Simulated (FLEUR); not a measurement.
## EuS: parallel and opposed starts

Does EuS prefer parallel or opposed moments?

Program: FLEUR MaX-R8.1. Level of theory: PBE with U = 6.7 eV, J = 0.7 eV on Eu f; all-electron FLAPW, Dirac cores, scalar-relativistic bands. Results are calculated unless marked as measured.

Most raw output is cut from this account.

The database entry behind the starting cell differs from later determinations by our own check (0.1 to 0.3 % short, probably kX units), so it need not match the best structure at ambient conditions.

### Step 1. Starting point

The structure is cubic, space group Fm-3m (No. 225). Conventional cell: a = 5.957 Å, b = 5.957 Å, c = 5.957 Å, α = 90.00°, β = 90.00°, γ = 90.00°. Nearest to Eu lie 6 S at 2.98 Å. S has 6 Eu at 2.98 Å nearest. Farther neighbours and most contacts between anions are not listed.

Structure file:

```cif
data_structure
_symmetry_space_group_name_H-M 'Fm-3m'
_symmetry_Int_Tables_number 225
_cell_length_a 5.9570
_cell_length_b 5.9570
_cell_length_c 5.9570
_cell_angle_alpha 90.000
_cell_angle_beta 90.000
_cell_angle_gamma 90.000
_cell_volume 211.39
loop_
_atom_site_label
_atom_site_type_symbol
_atom_site_symmetry_multiplicity
_atom_site_Wyckoff_symbol
_atom_site_fract_x
_atom_site_fract_y
_atom_site_fract_z
_atom_site_occupancy
Eu1 Eu 4 a 0.00000 0.00000 0.00000 1
S1 S 4 b 0.50000 0.00000 0.00000 1
```

### Step 2. Order 1, typed as ferro +

The parallel start is the test of whether parallel moments hold. A Hubbard U acts on the open shell, since semilocal functionals spread its electrons too much.

The file n_mmp_mat seeds the f occupations with whole cubic orbitals by Hund's first rule, so that the U acts from the first pass. inpgen writes inp.xml from crystal.txt; cutoffs, mixing, functional, smearing and local orbitals are then set in the file. The k list default-1 (kpts.xml, not shown) is a Γ-centred 6×6×6 mesh; where the ranks do not divide the number of points, some are split in two of half the weight.

The input, inp.xml:

```
<?xml version="1.0" encoding="UTF-8" standalone="no"?>
<fleurInput fleurInputVersion="0.39">
   <comment>
      EuS
   </comment>
   <calculationSetup>
      <cutoffs Kmax="3.6" Gmax="10.8" GmaxXC="10.8" numbands="0"/>
      <scfLoop itmax="130" minDistance="0.0001" maxIterBroyd="15" imix="Anderson" alpha="0.05" precondParam="0.0" spinf="2.0" sdNocoIR="T"/>
      <coreElectrons ctail="T" frcor="F" kcrel="0" coretail_lmax="0"/>
      <xcFunctional name="pbe" relativisticCorrections="F"/>
      <magnetism jspins="2"/>
      <soc l_soc="F" theta="0.0" phi="0.0" spav="F"/>
      <expertModes spex="0" secvar="F"/>
      <geometryOptimization l_f="F" forcealpha="1.0" forcemix="BFGS" epsdisp="0.00001" epsforce="0.00001"/>
      <ldaU l_linMix="F" mixParam="0.05" spinf="1.0"/>
   </calculationSetup>
   <cell>
      <bzIntegration valenceElectrons="23.0" mode="hist" fermiSmearingEnergy="0.00293995">
         <kPointListSelection listName="default-1"/>
         <xi:include xmlns:xi="http://www.w3.org/2001/XInclude" href="kpts.xml"> </xi:include>
      </bzIntegration>
      <xi:include xmlns:xi="http://www.w3.org/2001/XInclude" href="sym.xml"> </xi:include>
      <bulkLattice scale="1.0">
         <bravaisMatrix>
            <row-1>    0.0000000000000000     5.6285492621210995     5.6285492621210995</row-1>
            <row-2>    5.6285492621210995     0.0000000000000000     5.6285492621210995</row-2>
            <row-3>    5.6285492621210995     5.6285492621210995     0.0000000000000000</row-3>
         </bravaisMatrix>
      </bulkLattice>
   </cell>
   <atomSpecies>
      <species name="Europium (7.000" element="Eu" atomicNumber="63">
         <mtSphere radius="2.8" gridPoints="925" logIncrement="0.014"/>
         <atomicCutoffs lmax="10" lnonsphr="8"/>
         <electronConfig flipSpins="F">
            <coreConfig>(1s1/2) (2s1/2) (2p1/2) (2p3/2) (3s1/2) (3p1/2) (3p3/2) (4s1/2) (3d3/2) (3d5/2) (4p1/2) (4p3/2) (4d3/2) (4d5/2)</coreConfig>
            <valenceConfig>(5s1/2) (5p1/2) (5p3/2) (6s1/2) (4f5/2) (4f7/2)</valenceConfig>
            <stateOccupation state="(4f5/2)" spinUp="3.0" spinDown="0.0"/>
            <stateOccupation state="(4f7/2)" spinUp="4.0" spinDown="0.0"/>
         </electronConfig>
         <energyParameters s="6" p="6" d="5" f="4"/>
         <ldaU l="3" U="6.7" J="0.7" l_amf="F"/>
         <lo type="SCLO" l="0" n="5" eDeriv="0"/>
         <lo type="SCLO" l="1" n="5" eDeriv="0"/>
      </species>
      <species name="Sulfur (S)" element="S" atomicNumber="16">
         <mtSphere radius="2.17" gridPoints="717" logIncrement="0.016"/>
         <atomicCutoffs lmax="8" lnonsphr="6"/>
         <electronConfig flipSpins="F">
            <coreConfig>(1s1/2) (2s1/2) (2p1/2) (2p3/2)</coreConfig>
            <valenceConfig>(3s1/2) (3p1/2) (3p3/2)</valenceConfig>
            <stateOccupation state="(3p1/2)" spinUp="0.666667" spinDown="0.666667"/>
            <stateOccupation state="(3p3/2)" spinUp="1.333333" spinDown="1.333333"/>
         </electronConfig>
         <energyParameters s="3" p="3" d="3" f="4"/>
      </species>
   </atomSpecies>
   <atomGroups>
      <atomGroup species="Europium (7.000">
         <relPos label="                   1">.0000000000 .0000000000 .0000000000</relPos>
         <force calculate="T" relaxXYZ="TTT"/>
      </atomGroup>
      <atomGroup species="Sulfur (S)">
         <relPos label="                   2">1.000/2.000 1.000/2.000 1.000/2.000</relPos>
         <force calculate="T" relaxXYZ="TTT"/>
      </atomGroup>
   </atomGroups>
   <output dos="F" band="F" slice="F">
      <bandDOS minEnergy="-.5*Htr" maxEnergy="0.5*Htr" sigma="0.015" storeEVData="T"/>
      <plotting iplot="0" polar="F">
         <plot TwoD="T" vec1="  1.0  0.0  0.0" vec2="  0.0  1.0  0.0" vec3="  0.0  0.0  1.0" zero="  0.0  0.0  0.0" file="plot"/>
      </plotting>
      <moessbauerParams electricFieldGradient="F" isomerShift="F" coreHyperfine="F" valenceHyperfine="F"/>
   </output>
</fleurInput>
```

The input, crystal.txt:

```
EuS
&input film=F cartesian=F /
0.00000000000  2.97850000000  2.97850000000
2.97850000000  0.00000000000  2.97850000000
2.97850000000  2.97850000000  0.00000000000
1.8897261246
1.0 1.0 1.0

2
63 0.00000000000  0.00000000000  0.00000000000 : 7.000
16 0.50000000000  0.50000000000  0.50000000000

&kpt div1=6 div2=6 div3=6 gamma=T /
```

Launch:

```sh
> OMP_NUM_THREADS=1 inpgen -f crystal.txt > inpgen.log  # inp.xml is then edited as shown
> OMP_NUM_THREADS=1 mpirun -n 4 fleur_MPI > fleur.log
```

It took 11 s on 4 MPI ranks of Intel Xeon Platinum 8488C (Sapphire Rapids), shared host; peak memory 0.26 GiB; 42 s of CPU time.

Numbers from this step:

- free energy: -306177.8250 eV
- program's band gap on this mesh (in a metal only a level spacing): 0.7041 eV
- magnetization: 7 μB
- final state: ferromagnetic, with opposed induced moments
- largest moment: 6.943 μB

After 15 cycles the largest moment stands at 6.94 μB.

### Step 3. Order 2, typed as antiferro q=(0,1/2,1/2) +-

Reversing part of the moments tests the sign of the couplings between them.

This order needs a doubled cell of 4 atoms. The mesh is halved along the doubled vector, so that both cells sample the same points. The k list default-1 (kpts.xml, not shown) is a Γ-centred 6×3×6 mesh.

inp.xml: that of step 2 with these lines changed.

```diff
@@ -17,3 +17,3 @@
    <cell>
-      <bzIntegration valenceElectrons="23.0" mode="hist" fermiSmearingEnergy="0.00293995">
+      <bzIntegration valenceElectrons="46.0" mode="hist" fermiSmearingEnergy="0.00293995">
          <kPointListSelection listName="default-1"/>
@@ -25,4 +25,4 @@
             <row-1>    0.0000000000000000     5.6285492621210995     5.6285492621210995</row-1>
-            <row-2>    5.6285492621210995     0.0000000000000000     5.6285492621210995</row-2>
-            <row-3>    5.6285492621210995     5.6285492621210995     0.0000000000000000</row-3>
+            <row-2>   11.2570985242421990     0.0000000000000000    11.2570985242421990</row-2>
+            <row-3>   11.2570985242421990     5.6285492621210995     5.6285492621210995</row-3>
          </bravaisMatrix>
@@ -39,2 +39,16 @@
             <stateOccupation state="(4f7/2)" spinUp="4.0" spinDown="0.0"/>
+         </electronConfig>
+         <energyParameters s="6" p="6" d="5" f="4"/>
+         <ldaU l="3" U="6.7" J="0.7" l_amf="F"/>
+         <lo type="SCLO" l="0" n="5" eDeriv="0"/>
+         <lo type="SCLO" l="1" n="5" eDeriv="0"/>
+      </species>
+      <species name="Europium (-7.000" element="Eu" atomicNumber="63">
+         <mtSphere radius="2.8" gridPoints="925" logIncrement="0.014"/>
+         <atomicCutoffs lmax="10" lnonsphr="8"/>
+         <electronConfig flipSpins="F">
+            <coreConfig>(1s1/2) (2s1/2) (2p1/2) (2p3/2) (3s1/2) (3p1/2) (3p3/2) (4s1/2) (3d3/2) (3d5/2) (4p1/2) (4p3/2) (4d3/2) (4d5/2)</coreConfig>
+            <valenceConfig>(5s1/2) (5p1/2) (5p3/2) (6s1/2) (4f5/2) (4f7/2)</valenceConfig>
+            <stateOccupation state="(4f5/2)" spinUp="0.0" spinDown="3.0"/>
+            <stateOccupation state="(4f7/2)" spinUp="0.0" spinDown="4.0"/>
          </electronConfig>
@@ -62,4 +76,12 @@
       </atomGroup>
+      <atomGroup species="Europium (-7.000">
+         <relPos label="                   2">.0000000000 1.000/2.000 .0000000000</relPos>
+         <force calculate="T" relaxXYZ="TTT"/>
+      </atomGroup>
       <atomGroup species="Sulfur (S)">
-         <relPos label="                   2">1.000/2.000 1.000/2.000 1.000/2.000</relPos>
+         <relPos label="                   3">1.000/2.000 .0000000000 1.000/2.000</relPos>
+         <force calculate="T" relaxXYZ="TTT"/>
+      </atomGroup>
+      <atomGroup species="Sulfur (S)">
+         <relPos label="                   4">1.000/2.000 1.000/2.000 1.000/2.000</relPos>
          <force calculate="T" relaxXYZ="TTT"/>
```

The input, crystal.txt:

```
EuS
&input film=F cartesian=F /
0.00000000000  2.97850000000  2.97850000000
5.95700000000  0.00000000000  5.95700000000
5.95700000000  2.97850000000  2.97850000000
1.8897261246
1.0 1.0 1.0

4
63 0.00000000000  0.00000000000  0.00000000000 : 7.000
63 0.00000000000  0.50000000000  0.00000000000 : -7.000
16 0.50000000000  0.00000000000  0.50000000000
16 0.50000000000  0.50000000000  0.50000000000

&kpt div1=6 div2=3 div3=6 gamma=T /
```

Run time: 54 s. Hardware: 4 MPI ranks; peak memory 0.49 GiB.

Spin moment in the muffin-tin sphere by atom:

```csv
atom,spin moment in the muffin-tin sphere (μB)
Eu1,6.94
Eu2,-6.94
S3,0.02
S4,-0.02
```

Read from the output:

```
free energy                                                       : -612355.6390 eV
program's band gap on this mesh (in a metal only a level spacing) : 1.088 eV
magnetization                                                     : 0 μB
final state                                                       : antiferromagnetic
```

It lies 5.50 meV a seeded atom over the first start, and its largest moment is 6.94 μB against 6.94 μB.

### Step 4. Start 3: antiferro q=(0,0,1/2) +-

An opposed order shows whether neighbours prefer unlike signs.

The cell is doubled to 4 atoms to hold this order. The mesh is halved along the doubled vector, so that both cells sample the same points. The k list default-1 (kpts.xml, not shown) is a Γ-centred 6×6×3 mesh.

inp.xml: that of step 3 with these lines changed.

```diff
@@ -25,4 +25,4 @@
             <row-1>    0.0000000000000000     5.6285492621210995     5.6285492621210995</row-1>
-            <row-2>   11.2570985242421990     0.0000000000000000    11.2570985242421990</row-2>
-            <row-3>   11.2570985242421990     5.6285492621210995     5.6285492621210995</row-3>
+            <row-2>    5.6285492621210995     0.0000000000000000     5.6285492621210995</row-2>
+            <row-3>   11.2570985242421990    11.2570985242421990     0.0000000000000000</row-3>
          </bravaisMatrix>
@@ -77,3 +77,3 @@
       <atomGroup species="Europium (-7.000">
-         <relPos label="                   2">.0000000000 1.000/2.000 .0000000000</relPos>
+         <relPos label="                   2">.0000000000 .0000000000 1.000/2.000</relPos>
          <force calculate="T" relaxXYZ="TTT"/>
@@ -81,7 +81,4 @@
       <atomGroup species="Sulfur (S)">
-         <relPos label="                   3">1.000/2.000 .0000000000 1.000/2.000</relPos>
-         <force calculate="T" relaxXYZ="TTT"/>
-      </atomGroup>
-      <atomGroup species="Sulfur (S)">
-         <relPos label="                   4">1.000/2.000 1.000/2.000 1.000/2.000</relPos>
+         <relPos label="                   3">1.000/2.000 1.000/2.000 1.000/4.000</relPos>
+         <relPos label="                   4">1.000/2.000 1.000/2.000 -1.000/4.000</relPos>
          <force calculate="T" relaxXYZ="TTT"/>
```

The input, crystal.txt:

```
EuS
&input film=F cartesian=F /
0.00000000000  2.97850000000  2.97850000000
2.97850000000  0.00000000000  2.97850000000
5.95700000000  5.95700000000  0.00000000000
1.8897261246
1.0 1.0 1.0

4
63 0.00000000000  0.00000000000  0.00000000000 : 7.000
63 0.00000000000  0.00000000000  0.50000000000 : -7.000
16 0.50000000000  0.50000000000  0.25000000000
16 0.50000000000  0.50000000000  0.75000000000

&kpt div1=6 div2=6 div3=3 gamma=T /
```

Wall time 47 s (4 MPI ranks); peak memory 0.46 GiB; 3.2 min of CPU time.

Spin moment in the muffin-tin sphere by atom:

```csv
atom,spin moment in the muffin-tin sphere (μB)
Eu1,6.95
Eu2,-6.95
S3,0.00
S4,0.00
```

Read from the output:

```
free energy                                                       : -612355.6459 eV
program's band gap on this mesh (in a metal only a level spacing) : 1.187 eV
magnetization                                                     : 0 μB
final state                                                       : antiferromagnetic
```

It lies 2.06 meV a seeded atom over the first start, and its largest moment is 6.95 μB against 6.94 μB.

### Step 5. Ranking

Free energies are divided by the number of seeded atoms, so that cells of unlike size compare. Wavevectors q in the names are fractions of the primitive cell's reciprocal vectors.

Orders:

```csv
start,final state,typed order kept,energy over the lowest (meV a seeded atom),largest sphere moment (μB),net moment (μB a primitive cell),mesh matched,CPU time (s)
ferro +,"ferromagnetic, with opposed induced moments",yes,0,6.943,7,yes,42.24
"antiferro q=(0,1/2,1/2) +-",antiferromagnetic,yes,5.496,6.938,0,yes,213.3
"antiferro q=(0,0,1/2) +-",antiferromagnetic,yes,2.064,6.948,0,yes,189.1
```

### Step 6. Spin–orbit coupling, moments along [001]

Spin–orbit coupling ties the spins to the lattice and lets orbital moments form.

A new self-consistent run of the start ferro +, with the moments along z. Here n_mmp_mat seeds f states of whole m by Hund's three rules. The k list default-1 (kpts.xml, not shown) is a Γ-centred 6×6×6 mesh.

inp.xml: that of step 2 with these lines changed.

```diff
@@ -6,3 +6,3 @@
    <calculationSetup>
-      <cutoffs Kmax="3.6" Gmax="10.8" GmaxXC="10.8" numbands="0"/>
+      <cutoffs Kmax="3.6" Gmax="10.8" GmaxXC="10.8" numbands="63"/>
       <scfLoop itmax="130" minDistance="0.0001" maxIterBroyd="15" imix="Anderson" alpha="0.05" precondParam="0.0" spinf="2.0" sdNocoIR="T"/>
@@ -11,3 +11,3 @@
       <magnetism jspins="2"/>
-      <soc l_soc="F" theta="0.0" phi="0.0" spav="F"/>
+      <soc l_soc="T" theta="0.0" phi="0.0" spav="F"/>
       <expertModes spex="0" secvar="F"/>
```

crystal.txt: that of step 2 with these lines changed.

```diff
@@ -12,2 +12,3 @@
 
+&soc 0.0000000 0.0000000 /
 &kpt div1=6 div2=6 div3=6 gamma=T /
```

It took 27 s on 4 MPI ranks; peak memory 0.32 GiB; 1.8 min of CPU time.

Numbers from this step:

| Item | Value |
| --- | --- |
| free energy | -306178.1090 eV |
| program's band gap on this mesh (in a metal only a level spacing) | 0.5987 eV |
| magnetization | 6.993 μB |
| final state | ferromagnetic, with opposed induced moments |
| largest moment | 6.936 μB |
| orbital moment along the spin | -0.01214 μB |

Orbital moment in the sphere, along the spin axis by atom:

```csv
atom,"orbital moment in the sphere, along the spin axis (μB)"
Eu1,-0.0121
S2,-0.0004
```

### Step 7. What came out

```
lowest state found                                                          : ferromagnetic (typed ferro +)
largest site spin moment                                                    : 6.94 μB
next finished state                                                         : antiferromagnetic, 2.06 meV a seeded atom higher
orbital moment on the atom of largest spin, along its spin (spin–orbit run) : -0.0121 μB
spin plus orbital moment                                                    : Eu 6.92 μB
```

What this shows: The lowest state found is ferromagnetic, reached from the start ferro +, with moments up to 6.94 μB. The two lowest states lie so close that the mesh, the functional or spin–orbit coupling could swap them. The shell is near half filling, where Hund's rules give no orbital moment. Only 3 starts were tried; other patterns of signs, canted and longer-period orders were not. The f shell is half filled, so the spin-only picture is fair.

[Logs and program files are shortened in this print: banners, set-up blocks, solver, clock and traceback lines can be left out without a mark of their own.]

[Logs are printed without paths, hosts, clocks, repeated set-up lines and the standing remarks that a program may print on its own settings, such as how far it seeks lower states.]

[Hosts, paths, dates, database ids (printed as entryN), source tags and the programs' standing remarks are cut or masked in the printed files.]

[Where a cell is said to come from a database of computed structures, the database is the Materials Project.]
